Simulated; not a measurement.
# Na2MoO4 (Fd-3m): Ir_Mo, q = 0, part 2 of 2

Wanted: the geometry of Ir_Mo at charge 0 in Na2MoO4 (Fd-3m), and the states that it brings. We take a cell of 56 host atoms with 1 Mo taken out and 1 Ir put in.

Plane-wave PAW DFT, PBEsol; relaxation and single points of a defect supercell.

So far: Set-up; Relaxing the atoms, PBEsol.

## (3) Levels and charges at this geometry

Level of this step: plane-wave PAW DFT, PBEsol; single point of a neutral defect supercell on the structure relaxed with PBEsol.

The relaxed structure is kept and the sampling changed to a 2×2×2 shifted mesh. This run also reports how far each state near the gap is spread, and the spin density at the nuclei.

The sampling is now a 2×2×2 shifted mesh.

Input file q0_M1.point/input.yaml:

```yaml
crystal:
  checkpoint: "../q0_M1.relax.run"
  host: checkpoint
basis:
  ecutwfc: 420
  xc_grid: 2
hamiltonian:
  xc: pbesol
kpoints:
  mp_grid: { grid: [2, 2, 2], shift: [0.5, 0.5, 0.5] }
magnetization:
  spin_polarized: true
  initial_magnetization: 1
  spin_locking: { lock_magnetization: hard }
scf:
  occupations: { method: fermi_dirac, width: 0.01 }
  max_iter: 80
output:
  forces: true
  eigenvalues: true
  charged_corrections:
    epsilon: 2.94
    static_epsilon: 6.43
    defect_position: [0.5, 0.5, 0.5]
  eigenstates: { localisation: true }
  populations: true
  efg: {}
checkpoint:
  read: "../q0_M1.relax.run"
  write: "../q0_M1.point.run"
  compress: false
  write_wavefunctions: false
  write_every: 100000
```

Run with:

```sh
> dft run input.yaml --threads 4 --pin off --max-ram 7536MiB --backend cpu --events-out ev --progress --plain --runs-dir out
```

Numbers of over 12 decimals in the logs are rounded to 6 here.

Output:

```text
[...]
crystal.checkpoint: the structure is that of <dir>, a `relax` run, at its step 7: its result, under pbesol at a charge of 0 e; 56 atoms read, 0 with a starting moment; crystal.structure_sha256 for this input is
Mo, Ir: output.efg is read without spin–orbit coupling, which moves field gradients at and beside such atoms by some per cent and up to a factor of two; PAW files take it under magnetization.noncollinear and magnetization.spin_orbit
[...]
Crystal: 56 atoms, lattice volume = 750.032 Å³
Basis set: ecut = 420 eV, 14771 PW (Γ), exchange–correlation on 128×128×128 points (8 copies of the dense FFT grid, shifted against one another)
Bands: 282, of which v1, the nominal top of the filled ones, is band 226 counted from 1 (225 counted from 0)
Symmetry: 1 space group operations
[...]
k-points: 4 of 8 (time reversal used)
[...]
Stability of the state it starts from, as read at its close in the collinear treatment: not read negative (Ritz values of 1 − χ₀K, real part plus size of imaginary part, from 1.0 to 1.1, by its mixing steps under no symmetry); [...]
Starting moments: Σ|m| = 1 μB on 56 of 56 sites; this step starts from the density that it was given
[...]
iter 1 solved again at ethr=1.17e-7 eV; its pass at ethr=3.10e-3 eV (dr2=5.28e-4 eV) is discarded
[...]
SCF iter   6: F=-87669.119392 eV  HF=-87669.119392 eV  |F-HF|=2.27e-9  |Δ(HF+E_count)|=   2.63e-8  Δρ=5.82e-7 (↑5.82e-7 ↓5.57e-7)  dr2=1.10e-8  dr2_m=1.14e-10  M=1.000 μB ∫|m|=1.083 μB  ethr=1.74e-11  ⟨swp⟩=3.0  Hψ=4596  notcnv=0
SCF 1 converged in 6 iterations: F = -87669.119392 eV  dr2 = 1.10e-8
[...]
SCF converged after 6 iterations
[...]
Magnetization: 1.0000 μB (226.0000 up, 225.0000 down)
Absolute magnetization: 1.0838 μB (∫|ρ↑−ρ↓|, with the PAW one-centre terms)
[...]
Per-site moments (μB) at R_I (Å): [(5.275325009111664e-6, 0.982358), (0.000943609, 0.966168), (-2.7560548131259437e-5, 0.979733), [... 53 left out ...]
Free energy (F): -87669.119392 eV
[...]
Internal energy: -87669.119391 eV  (E = F + TS)
E sigma→0 (E₀):  -87669.119391 eV
Entropy (-TS):   -0.000001 eV (-0.000 meV/atom)
Fermi energy:    6.821778 (↑ 7.109136, ↓ 6.821778) eV
[...]
--- Forces (eV/Å), atoms counted from 1 ---
  atom   1  Na    -0.00077017    -0.00036608    -0.00049847
  atom   2  Na     0.00093951    -0.00053449    -0.00047929
  [... 17 atoms left out ...]
  atom  20  Ir     0.01102124     0.00517104     0.01118997
  [... 5 atoms left out ...]
  atom  26  O     -0.00348403     0.00047333    -0.00325783
  [... 3 atoms left out ...]
  atom  30  O     -0.00255855    -0.00405715    -0.00295414
  [... 5 atoms left out ...]
  atom  36  O     -0.00763694    -0.00751437    -0.00200982
  [... 2 atoms left out ...]
  atom  39  O      0.00154736     0.00489929     0.00161404
  [... 3 atoms left out ...]
  atom  43  O      0.00618940     0.00267850    -0.00316952
  [... 3 atoms left out ...]
  atom  47  O     -0.00100369     0.00122634    -0.00155428
  atom  48  O      0.00565026     0.00032061     0.00649428
  atom  49  O     -0.00401763     0.00449249    -0.00724070
  [... 3 atoms left out ...]
  atom  53  O     -0.00205802     0.00332828     0.00638654
  [... 3 atoms left out ...]
  max |Σ_I F_I| component: 1.48e-4 eV/Å
--- PAW observables at the nuclei: V_zz in 10²¹ V/m², potentials from the cell's mean, atoms counted from 1 ---
  [... 38 lines on atoms farther from the defect left out ...]
  atom  20  Ir V_zz =   -19.214562   η = 0.0017   by run symmetry: allowed
            electrostatic potential = -15771.539927 V   contact ρ = 11152230.272079 e/Å³   contact ρ_s (e/Å³): all electrons -4.386936, valence -2.731235
  [... 10 lines on atoms farther from the defect left out ...]
  atom  26  O  V_zz =    +2.109299   η = 0.1186   by run symmetry: allowed
[...]
atom  30  O  V_zz =   +12.293546   η = 0.4163   by run symmetry: allowed
[...]
atom  36  O  V_zz =   +12.266021   η = 0.4187   by run symmetry: allowed
[...]
atom  39  O  V_zz =   +12.353849   η = 0.4148   by run symmetry: allowed
[...]
atom  43  O  V_zz =    +2.113398   η = 0.1175   by run symmetry: allowed
[...]
atom  47  O  V_zz =    +2.174612   η = 0.0959   by run symmetry: allowed
[...]
atom  48  O  V_zz =    +2.114513   η = 0.1155   by run symmetry: allowed
[...]
atom  49  O  V_zz =   +12.231507   η = 0.4242   by run symmetry: allowed
[...]
atom  53  O  V_zz =    +2.114084   η = 0.1176   by run symmetry: allowed
[...]
--- Band table (eV; the first three rows and the last of 8) ---
[...]
[... further k-points left out ...]
--- Löwdin populations: 56 sites ---
  site symbol       q [e]    m [muB]
     0     Na      8.2565    -0.0000
     1     Na      8.2575     0.0013
  [... 17 atoms left out ...]
    19     Ir     15.1780     0.4166
  [... 5 atoms left out ...]
    25      O      6.7076    -0.0003
  [... 3 atoms left out ...]
    29      O      6.7431     0.1400
  [... 5 atoms left out ...]
    35      O      6.7432     0.1391
  [... 2 atoms left out ...]
    38      O      6.7433     0.1412
  [... 3 atoms left out ...]
    42      O      6.7075    -0.0003
  [... 3 atoms left out ...]
    46      O      6.7002     0.0005
    47      O      6.7077    -0.0003
    48      O      6.7430     0.1377
  [... 3 atoms left out ...]
    52      O      6.7076    -0.0003
  [... 3 atoms left out ...]
  spilling = 0.004725 (of n_electrons = 451.000000)
```

It took 2 min on 4 threads of Arm Neoverse V1, shared host; peak memory 4.4 GiB; 7.5 min of CPU time.

Reading the cycles: dr2 is the Hartree energy of the density residual (eV), the measure of convergence; HF is the Harris–Foulkes estimate of the energy, which meets the free energy F at convergence.

Under PBEsol at a 2×2×2 shifted mesh the largest force component on this structure is 0.02 eV/Å.

States next to the filling edge at the first k-point, on the run's own zero (eigenstates.tsv). The participation number counts the atoms that a state is spread over, of 56; bands count from 0.

```tsv
spin	band	energy (eV)	occupation	participation	largest share on	share
down	219	4.115	1.00	25.6	O46	0.08
down	220	4.142	1.00	30.9	O51	0.05
down	221	4.167	1.00	28.0	O42	0.06
down	222	4.175	1.00	28.5	O28	0.07
down	223	4.191	1.00	22.4	O39	0.11
down	224	6.695	1.00	4.1	Ir20	0.41
down	225	6.949	0.00	4.2	Ir20	0.41
down	226	7.869	0.00	4.0	Ir20	0.43
down	227	7.871	0.00	4.0	Ir20	0.44
down	228	8.574	0.00	5.9	Ir20	0.36
down	229	8.729	0.00	14.7	Mo19	0.18
up	220	4.111	1.00	23.5	O44	0.09
up	221	4.152	1.00	25.1	O28	0.08
up	222	4.162	1.00	26.1	O28	0.08
up	223	4.164	1.00	22.4	O38	0.08
up	224	6.349	1.00	4.4	Ir20	0.39
up	225	6.548	1.00	4.2	Ir20	0.41
up	226	7.677	0.00	4.0	Ir20	0.44
up	227	7.679	0.00	4.0	Ir20	0.44
up	228	8.454	0.00	4.9	Ir20	0.40
up	229	8.727	0.00	14.6	Mo19	0.17
up	230	8.728	0.00	13.7	Mo18	0.19
```

Under PBEsol at the first k-point of a 2×2×2 shifted mesh, the highest filled state is spin down, spread over 4 of 56 atoms, and the lowest empty one, 0.25 eV above it, is spin down, spread over 4 of 56 atoms.

Löwdin populations of the atoms near the centre, and their excess over far atoms of the same element, which can also hold differences between inequivalent host sites (the log counts sites from 0):

```tsv
atom	distance from the centre (Å)	electrons	excess
Ir20	0.01	15.178	-
O39	1.80	6.743	0.042
O49	1.81	6.743	0.041
O36	1.81	6.743	0.042
O30	1.81	6.743	0.042
O43	3.71	6.708	0.006
O53	3.71	6.708	0.006
O26	3.72	6.708	0.006
```

The largest moments in the atoms' spheres: Ir20 0.30, O39 0.11, O30 0.11, O36 0.10, O49 0.10, Na7 0.00 μB.

Isotropic hyperfine couplings from the contact spin densities (Fermi contact term with core polarisation, no dipolar part), the largest:

```tsv
atom	isotope	distance from the centre (Å)	contact spin density (e/Å³)	A (MHz)
Ir20	193Ir	0.01	-4.39	-56.8
Na14	23Na	3.79	0.0268	4.7
Na7	23Na	3.79	0.0268	4.7
Na11	23Na	3.78	0.0267	4.7
Na16	23Na	3.79	0.0267	4.7
Na5	23Na	3.79	0.0263	4.6
Na2	23Na	3.79	0.0263	4.6
Na4	23Na	3.79	0.0262	4.6
Na9	23Na	3.78	0.0261	4.6
O39	17O	1.80	0.0382	-3.4
```

From the caveats of place-levels on the PBEsol run of this state at a 2×2×2 shifted mesh, each cut to its opening words:

- charge 0 (1 μB): its displacements don't fall off away from the defect: farther atoms stand 0.014 Å off the host's places

## (4) Summary of results

| Item | Value |
| --- | --- |
| charge | 0 |
| total moment | 1.00 μB, locked in the input |
| energy gained in the first finished relaxation of this state as set up | 1.06 eV, from the randomly displaced start |
| largest displacement from the ideal sites | 0.15 Å |
| neighbours of Ir20 | O 1.81, O 1.81, O 1.81, O 1.81, O 3.71, O 3.71, O 3.72, O 3.72, O 3.75, O 3.75, O 3.75, O 3.75, O 3.75, O 3.75 Å |
| move of Ir20 off its site | 0.00 Å |
| highest filled state at the first k-point | spin down, spread over 4 of 56 atoms |
| lowest empty state at the first k-point | 0.25 eV above it, spin down, spread over 4 of 56 atoms |
| largest moment in an atom's sphere | 0.30 μB on Ir20 |
| largest contact hyperfine coupling | -57 MHz (193Ir, Ir20) |

In words: At charge 0 the cell relaxes by 1.06 eV from its start (a figure that depends in part on that start) in its first finished relaxation; after the last one (PBEsol) atoms stand up to 0.15 Å from the ideal sites; at the first k-point the highest filled state is spread over 4 of 56 atoms and the lowest empty one lies 0.25 eV above it. place-levels (PBEsol) holds charge 0 at 1 μB, and puts (0/−1) at 3.40 eV above the valence top, with a gap of 4.45 eV. The energy fell by 1.057 eV from the randomly displaced start; against the sites as typed, O30 ends farthest off, by 0.15 Å, once the mean shift is taken out. Limits: PBEsol makes the gap too small and tends to spread out bound carriers; spin–orbit coupling, which can matter with heavy atoms, is left out.

[Logs are printed without paths, hosts, clocks, repeated set-up lines and the standing remarks that a program may print on its own settings, such as how far it seeks lower states.]

[Hosts, paths, dates, database ids (printed as entryN), source tags and the programs' standing remarks are cut or masked in the printed files.]

[A defect's name tells the site on which it was built; relaxed atoms can leave that site.]

[For some hosts the program warned that the k-mesh of the response run may be too coarse for force constants and the static dielectric constant; such warnings are not shown here.]
